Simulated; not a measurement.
## Bands by layer and vacuum level of bilayer VClO

How far below the vacuum do the levels of bilayer VClO lie, and where along the normal do they sit?

Main program and level: unnamed code; DFT, PBEsol+U, plane-wave PAW, default files, scalar-relativistic.

### 1. The structure

It takes space group Pmmn (No. 59, orthorhombic). The conventional cell has a = 3.300 Å, b = 3.780 Å, c = 7.910 Å, α = 90.00°, β = 90.00°, γ = 90.00°. V has 4 O at 1.97 to 2.08 Å and 2 Cl at 2.36 Å nearest. Cl has 2 V at 2.36 Å nearest. Nearest to O lie 4 V at 1.97 to 2.08 Å. Farther neighbours and most contacts between anions are not listed.

Coordinates:

```cif
data_structure
_symmetry_space_group_name_H-M 'P 1'
_symmetry_Int_Tables_number 1
_cell_length_a 3.3000
_cell_length_b 3.7800
_cell_length_c 7.9100
_cell_angle_alpha 90.000
_cell_angle_beta 90.000
_cell_angle_gamma 90.000
_cell_volume 98.67
loop_
_atom_site_label
_atom_site_type_symbol
_atom_site_fract_x
_atom_site_fract_y
_atom_site_fract_z
_atom_site_occupancy
V1 V 0.50000 0.00000 0.88520 1
V2 V 0.00000 0.50000 0.11480 1
Cl3 Cl 0.00000 0.00000 0.67210 1
Cl4 Cl 0.50000 0.50000 0.32790 1
O5 O 0.00000 0.00000 0.04580 1
O6 O 0.50000 0.50000 0.95420 1
```

### 2. The crystal that the slab is cut from

The crystal itself, as given and without relaxation, is the reference for what the surface changes.

Input file input.yaml:

```yaml
crystal:
  lattice:
    - [3.3, 0.0, 0.0]
    - [0.0, 3.78, 0.0]
    - [0.0, 0.0, 7.91]
  atoms:
    - { symbol: V, position: [0.5, 0.0, 0.8852], spin: 2.0 }
    - { symbol: V, position: [0.0, 0.5, 0.1148], spin: 2.0 }
    - { symbol: Cl, position: [0.0, 0.0, 0.6721] }
    - { symbol: Cl, position: [0.5, 0.5, 0.3279] }
    - { symbol: O, position: [0.0, 0.0, 0.0458] }
    - { symbol: O, position: [0.5, 0.5, 0.9542] }
magnetization:
  spin_polarized: true
kpoints:
  mp_grid: { grid: [8, 6, 4] }
scf:
  occupations: { method: fermi_dirac, width: 0.02 }
  n_extra_bands: 4
hamiltonian:
  xc: pbesol
  pseudopotentials: { kind: paw }
  hubbard:
    projectors: ortho-atomic
    sites: [{ species: V, l: d, u_eff: 3.25 }]
output:
  forces: true
  stress: true
```

On the command line:

```
$ dft run input.yaml --threads 4 --pin off --max-ram 14336MiB --backend cpu --events-out ev --progress --plain --runs-dir out
```

Numbers of over 12 decimals in the logs are rounded to 6 here.

The log of the run:

```text
Warning: the band count 30 (scf.n_extra_bands) hosts the net moment |M| = 4.0000 μB (N_el = 52) but caps the reachable moment at 2·n_bands − N_el = 8.0000 μB, below the 34 bands that the automatic rule leaves for it — a moment growing past the seed, or the majority channel's smearing tail, pins there with fewer empty majority states than that count leaves; raise or omit scf.n_extra_bands unless the cap is intended
scf.n_extra_bands = 4 over 26 filled bands (N_el = 52.0): the run solves 30 bands
Engine: dft, aarch64-unknown-linux-gnu
Pseudopotentials: kind: paw
Pseudopotential: V, paw, valence charge 13, recommended cutoff 420 eV (normal), V.paw
Pseudopotential: Cl, paw, valence charge 7, recommended cutoff 420 eV (normal), Cl.paw
Pseudopotential: O, paw, valence charge 6, recommended cutoff 420 eV (normal), O.paw
Functional definition: PBEsol
  exchange = pbesol_x
  correlation = pbesol_c
Crystal: 6 atoms, lattice volume = 98.669 Å³
Basis set: ecut = 420 eV, 1957 PW (Γ), exchange–correlation on 48×54×108 points (8 copies of the dense FFT grid, shifted against one another)
Bands: 30, of which v1, the nominal top of the filled ones, is band 26 counted from 1 (25 counted from 0)
Symmetry: 8 space group operations
Space group: Pmmn (ITA 59), of the structure as read, at distance tolerance 4.6e-5 Å
Magnetic group: BNS 59.405 (UNI 503), of the structure as read, at distance tolerance 4.6e-5 Å
k-points: 60 of 192
Non-local potential: V, projectors of the file, l = 0: 3, l = 1: 2, l = 2: 3, l = 3: 1
Non-local potential: Cl, projectors of the file, l = 0: 2, l = 1: 2, l = 2: 2
Non-local potential: O, projectors of the file, l = 0: 2, l = 1: 2, l = 2: 1
PAW form: soft (Blöchl's): semilocal exchange-correlation on the pseudo side does not see the compensation charge
PAW frozen core: V, regenerated for the run's functional, and the local potential with it (the file was generated under x = pbe(κ = 0.804, μ = 0.219515), c = pbe(β = 0.066725))
PAW frozen core: Cl, regenerated for the run's functional, and the local potential with it (the file was generated under x = pbe(κ = 0.804, μ = 0.219515), c = pbe(β = 0.066725))
PAW frozen core: O, regenerated for the run's functional, and the local potential with it (the file was generated under x = pbe(κ = 0.804, μ = 0.219515), c = pbe(β = 0.066725))
PAW one-centre angular grid: V, 590 points (default); XC on 64 Gauss nodes
PAW one-centre angular grid: Cl, 110 points (default); XC on 64 Gauss nodes
PAW one-centre angular grid: O, 110 points (default); XC on 64 Gauss nodes
Initial density: superposition of atomic densities (chi_scale 0.1, normalization cell, long waves kept (reshape's long-wave potential 0.52 eV rms))
Starting moments: Σ|m| = 4 μB on 2 of 6 sites
Initial wavefunctions: pseudopotential atomic-orbital guess
Functional: x = pbesol(κ = 0.804, μ = 0.123457), c = pbesol(β = 0.046)
SCF iter   1: F=—  HF=-9023.127584 eV  |F-HF|=—  |Δ(HF+E_count)|=         —  Δρ=1.59e-1 (↑1.59e-1 ↓7.48e-2)  dr2=1.49e2  dr2_m=1.88e0  M=4.119 μB ∫|m|=7.092 μB  β_m=1.00  ethr=3.10e-3  ⟨swp⟩=6.0  Hψ=13833  notcnv=0
preconditioner: auto → Kerker (q_TF=auto, 2.452 Å⁻¹)  [metal: Δε(μ)=0.009 eV  Ē_g=7.448 eV  σ=0.020 eV  W_gap=0.11  n_scr=22 (ndim 8)  ℏωp=22.4 eV  f_vac=0.068  D(μ)=1.92/eV (n_scr^D=10)]
spin=Collinear: Kerker preconditioning applied to the charge; magnetization (m = ρ↑ − ρ↓) channel mixes plain (no charge-response kernel on spin).
SCF iter   2: F=—  HF=-9015.138419 eV  |F-HF|=—  |Δ(HF+E_count)|=    7.99e0  Δρ=4.23e-2 (↑4.23e-2 ↓2.63e-2)  dr2=8.31e0  dr2_m=4.97e-1  M=4.000 μB ∫|m|=5.392 μB  β_m=0.30  ethr=3.10e-3  ⟨swp⟩=3.5  Hψ=8905  notcnv=0  defer=105
SCF iter   3: F=—  HF=-9015.062978 eV  |F-HF|=—  |Δ(HF+E_count)|=   7.54e-2  Δρ=2.96e-2 (↑2.96e-2 ↓1.91e-2)  dr2=5.22e0  dr2_m=2.78e-1  M=4.000 μB ∫|m|=5.307 μB  β_m=0.30  ethr=3.10e-3  ⟨swp⟩=2.8  Hψ=7158  notcnv=0  defer=105
SCF iter   4: F=—  HF=-9014.715714 eV  |F-HF|=—  |Δ(HF+E_count)|=   3.47e-1  Δρ=1.88e-2 (↑1.88e-2 ↓1.64e-2)  dr2=1.53e0  dr2_m=1.77e-1  M=4.000 μB ∫|m|=5.111 μB  β_m=0.30  ethr=3.10e-3  ⟨swp⟩=2.6  Hψ=6965  notcnv=0  defer=105
SCF iter   5: F=—  HF=-9014.658746 eV  |F-HF|=—  |Δ(HF+E_count)|=   5.70e-2  Δρ=1.95e-2 (↑1.95e-2 ↓1.39e-2)  dr2=4.43e-1  dr2_m=1.90e-1  M=4.000 μB ∫|m|=4.807 μB  β_m=0.30  ethr=2.94e-3  ⟨swp⟩=2.2  Hψ=5998  notcnv=0  defer=105
SCF iter   6: F=—  HF=-9014.830750 eV  |F-HF|=—  |Δ(HF+E_count)|=   1.72e-1  Δρ=1.61e-2 (↑1.61e-2 ↓1.20e-2)  dr2=1.82e-1  dr2_m=1.34e-1  M=4.000 μB ∫|m|=4.712 μB  β_m=0.30  ethr=8.52e-4  ⟨swp⟩=2.4  Hψ=5437  notcnv=0  defer=105
SCF iter   7: F=—  HF=-9015.042474 eV  |F-HF|=—  |Δ(HF+E_count)|=   2.12e-1  Δρ=1.13e-2 (↑9.67e-3 ↓1.13e-2)  dr2=4.70e-2  dr2_m=9.06e-2  M=4.000 μB ∫|m|=4.629 μB  β_m=0.30  ethr=3.51e-4  ⟨swp⟩=3.2  Hψ=7276  notcnv=0  defer=104
Mixer restart at iter 7: flushing history
spin-set hold released at iteration 7 (site moments contracting): the magnetisation degrees of freedom join the quasi-Newton model from the next iteration; the mixer history was flushed
SCF iter   8: F=—  HF=-9015.227388 eV  |F-HF|=—  |Δ(HF+E_count)|=   1.85e-1  Δρ=9.94e-3 (↑9.94e-3 ↓8.18e-3)  dr2=1.72e-2  dr2_m=7.02e-2  M=4.000 μB ∫|m|=4.518 μB  β_m=0.65  ethr=9.03e-5  ⟨swp⟩=2.4  Hψ=5254  notcnv=0  defer=102
SCF iter   9: F=—  HF=-9015.536733 eV  |F-HF|=—  |Δ(HF+E_count)|=   3.09e-1  Δρ=4.43e-3 (↑2.63e-3 ↓4.43e-3)  dr2=2.42e-2  dr2_m=3.77e-3  M=4.000 μB ∫|m|=4.288 μB  β_m=0.64  ethr=3.30e-5  ⟨swp⟩=4.2  Hψ=8460  notcnv=0  defer=103
[...]
SCF 1 converged in 17 iterations: F = -9015.542691 eV  dr2 = 2.53e-8
  greatest PAW one-centre occupation: 1.000 electrons in one spin orbital (limit 2), on the V atom at site 1 (counted from 0), in its partial waves of l = 0
Symmetry: 4 space group operations
k-points: 72 of 192
Initial density: read from a saved state, or passed on in memory by an earlier SCF of this step, an earlier step, the calling program or the single point that the run made first
Starting moments: Σ|m| = 4 μB on 2 of 6 sites; this step starts from the density that it was given
Initial wavefunctions: those read from a saved state, or passed on in memory by an earlier step or the calling program
iter 1 solved again at ethr=4.87e-11 eV; its pass at ethr=1.92e-6 eV (dr2=2.53e-8 eV) is discarded
SCF iter   1: F=—  HF=-9015.542691 eV  |F-HF|=—  |Δ(HF+E_count)|=         —  Δρ=2.35e-6 (↑2.35e-6 ↓2.17e-6)  dr2=2.53e-8  dr2_m=1.20e-9  M=4.000 μB ∫|m|=4.194 μB  ethr=4.87e-11  ⟨swp⟩=1.0  Hψ=25172  notcnv=0
preconditioner: auto → Resta (q_TF=auto, 2.452 Å⁻¹)  ε∞=6.7  [insulator: Δε(μ)=1.435 eV  Ē_g=9.360 eV  σ=0.020 eV  W_gap=1.00  n_scr=22 (ndim 8)  ℏωp=22.4 eV  f_vac=0.111  D(μ)=0.00/eV (n_scr^D=0)  ε∞_Penn≈6.7]
spin=Collinear: Resta preconditioning applied to the charge; magnetization (m = ρ↑ − ρ↓) channel mixes plain (no charge-response kernel on spin).
SCF iter   2: F=—  HF=-9015.542700 eV  |F-HF|=—  |Δ(HF+E_count)|=   8.46e-6  Δρ=7.10e-5 (↑7.10e-5 ↓6.00e-5)  dr2=4.17e-5  dr2_m=9.22e-8  M=4.000 μB ∫|m|=4.195 μB  ethr=1.92e-6  ⟨swp⟩=1.0  Hψ=19003  notcnv=0
SCF iter   3: F=—  HF=-9015.542691 eV  |F-HF|=—  |Δ(HF+E_count)|=   8.50e-6  Δρ=5.73e-6 (↑5.73e-6 ↓4.49e-6)  dr2=1.36e-7  dr2_m=2.52e-9  M=4.000 μB ∫|m|=4.194 μB  ethr=8.53e-8  ⟨swp⟩=1.0  Hψ=9216  notcnv=0
SCF iter   4: F=-9015.542691 eV  HF=-9015.542691 eV  |F-HF|=7.46e-11  |Δ(HF+E_count)|=   5.81e-8  Δρ=2.55e-7 (↑2.55e-7 ↓2.31e-7)  dr2=1.78e-10  dr2_m=1.52e-11  M=4.000 μB ∫|m|=4.194 μB  ethr=1.92e-10  ⟨swp⟩=1.0  Hψ=9216  notcnv=0
an SCF along what the orbitals of the run's state read of its open shells (or to have them read: on a GPU, or by another smearing), with 4 of the crystal's symmetry operations given up (72 k-points in place of 60), reached no lower state that the run goes on to. This is no proof of a minimum
k-points: 60 of 192 (time reversal used)
iter 1 solved again at ethr=4.87e-11 eV; its pass at ethr=1.92e-6 eV (dr2=2.53e-8 eV) is discarded
SCF iter   1: F=—  HF=-9015.542691 eV  |F-HF|=—  |Δ(HF+E_count)|=         —  Δρ=2.35e-6 (↑2.35e-6 ↓2.17e-6)  dr2=2.53e-8  dr2_m=1.20e-9  M=4.000 μB ∫|m|=4.194 μB  ethr=4.87e-11  ⟨swp⟩=1.0  Hψ=20932  notcnv=0
spin=Collinear: Resta preconditioning applied to the charge; magnetization (m = ρ↑ − ρ↓) channel mixes plain (no charge-response kernel on spin).
SCF iter   2: F=—  HF=-9015.542700 eV  |F-HF|=—  |Δ(HF+E_count)|=   8.62e-6  Δρ=7.15e-5 (↑7.15e-5 ↓5.94e-5)  dr2=4.27e-5  dr2_m=7.78e-8  M=4.000 μB ∫|m|=4.195 μB  ethr=1.92e-6  ⟨swp⟩=1.0  Hψ=15828  notcnv=0
SCF iter   3: F=—  HF=-9015.542691 eV  |F-HF|=—  |Δ(HF+E_count)|=   8.67e-6  Δρ=5.28e-6 (↑5.28e-6 ↓3.99e-6)  dr2=1.02e-7  dr2_m=2.21e-9  M=4.000 μB ∫|m|=4.194 μB  ethr=8.72e-8  ⟨swp⟩=1.0  Hψ=7680  notcnv=0
SCF iter   4: F=-9015.542691 eV  HF=-9015.542691 eV  |F-HF|=7.09e-11  |Δ(HF+E_count)|=   6.22e-8  Δρ=2.89e-7 (↑2.89e-7 ↓2.30e-7)  dr2=1.72e-10  dr2_m=1.82e-11  M=4.000 μB ∫|m|=4.194 μB  ethr=1.92e-10  ⟨swp⟩=1.0  Hψ=7680  notcnv=0
an SCF along what the orbitals of the run's state read of its open shells (or to have them read: on a GPU, or by another smearing), with 4 of the crystal's symmetry operations given up, reached no lower state that the run goes on to. This is no proof of a minimum
SCF converged after 17 iterations
Magnetization: 4.0000 μB (28.0000 up, 24.0000 down)
Absolute magnetization: 4.1941 μB (∫|ρ↑−ρ↓|, with the PAW one-centre terms)
Spin contamination: 0.0266 ħ² per cell (⟨S²⟩ above its minimum at these occupations)
Per-site moments (μB) at R_I (Å): [(1.531717, 0.811482), (1.531717, 0.811482), (-0.012124, 0.972995), (-0.012124, 0.972995), (-0.016888, 0.811482), (-0.016888, 0.811482)]
Free energy (F): -9015.542691 eV
Harris-Foulkes:  -9015.542691 eV  (|F-HF|=7.94e-9)
Internal energy: -9015.542691 eV  (E = F + TS)
E sigma→0 (E₀):  -9015.542691 eV
Fermi energy:    7.086214 eV
--- Per-component energies (eV) ---
  E_band       = -599.137310
  E_kinetic    = 1339.418282
  E_local      = -6484.023339  (includes V_loc(G=0)·N_el)
  E_nonlocal   = 68.399728
  E_hartree    = 2847.889738
  E_xc         = -614.136710
  E_vxc        = -756.103836  (∫ρ·V_xc dr)
  E_hubbard    = 3.527581  (on-site DFT+U / exact-exchange correction)
  E_vhub       = -3.741540  (the Hubbard potential's part of the band-sum identity)
  E_paw        = -3761.282125  (= ΣΔE_a)
  E_vpaw       = -458.865861  (= ΣTr[D̂ρ^β])
  E_aug_tail   = 0.005706  (compensation charges beyond the density's cutoff)
  E_ewald      = -2415.868349
  E_core_change = 0.526798  (= ΣΔE_core)
  E_smearing   = -0.000000  (= −TS)
  E_closure    = 0.000000  (closes the sum)
  Σ components = -9015.542691   (vs F -9015.542691, Δ=0.00e0)
--- Forces (eV/Å), atoms counted from 1 ---
  atom   1  V      0.00000000     0.00000000    -0.00338037
  atom   2  V      0.00000000     0.00000000     0.00338037
  atom   3  Cl     0.00000000     0.00000000    -0.13508081
  atom   4  Cl     0.00000000     0.00000000     0.13508081
  atom   5  O      0.00000000     0.00000000    -0.03775479
  atom   6  O      0.00000000     0.00000000     0.03775479
  max |Σ_I F_I| component: 0.00e0 eV/Å
--- Stress (GPa, compression-positive) ---
        1.710249       0.000000       0.000000
        0.000000       0.699710       0.000000
        0.000000       0.000000       1.794166
  P = ⅓ Tr σ = 1.4014 GPa (14.014 kbar)
Occupation matrices written to <dir>
```

Elapsed: 60 s, on 4 threads of Arm Neoverse V1, shared host; peak memory 1.4 GiB.

This step gave:

```
free energy            : -9015.5427 eV
Fermi energy           : 7.086 eV
gap by band count      : 1.435 eV
magnetization          : 4.000 μB
absolute magnetization : 4.194 μB
site moments           : 1.532, 1.532, -0.01212, -0.01212, -0.01689, -0.01689 μB
symmetry operations    : 8
pressure               : 1.401 GPa
```

This run is spin-polarised, with a net moment of 4.00 μB a cell.

(Continued in part 2 of 4.)

[Logs are printed without paths, hosts, clocks, repeated set-up lines and the standing remarks that a program may print on its own settings, such as how far it seeks lower states.]

[Hosts, paths, dates, database ids (printed as entryN), source tags and the programs' standing remarks are cut or masked in the printed files.]

[Maps of the electrostatic potential energy from the program leave out the sawtooth potential of an applied field or a dipole correction, so their vacuum need not be flat; work functions include it.]
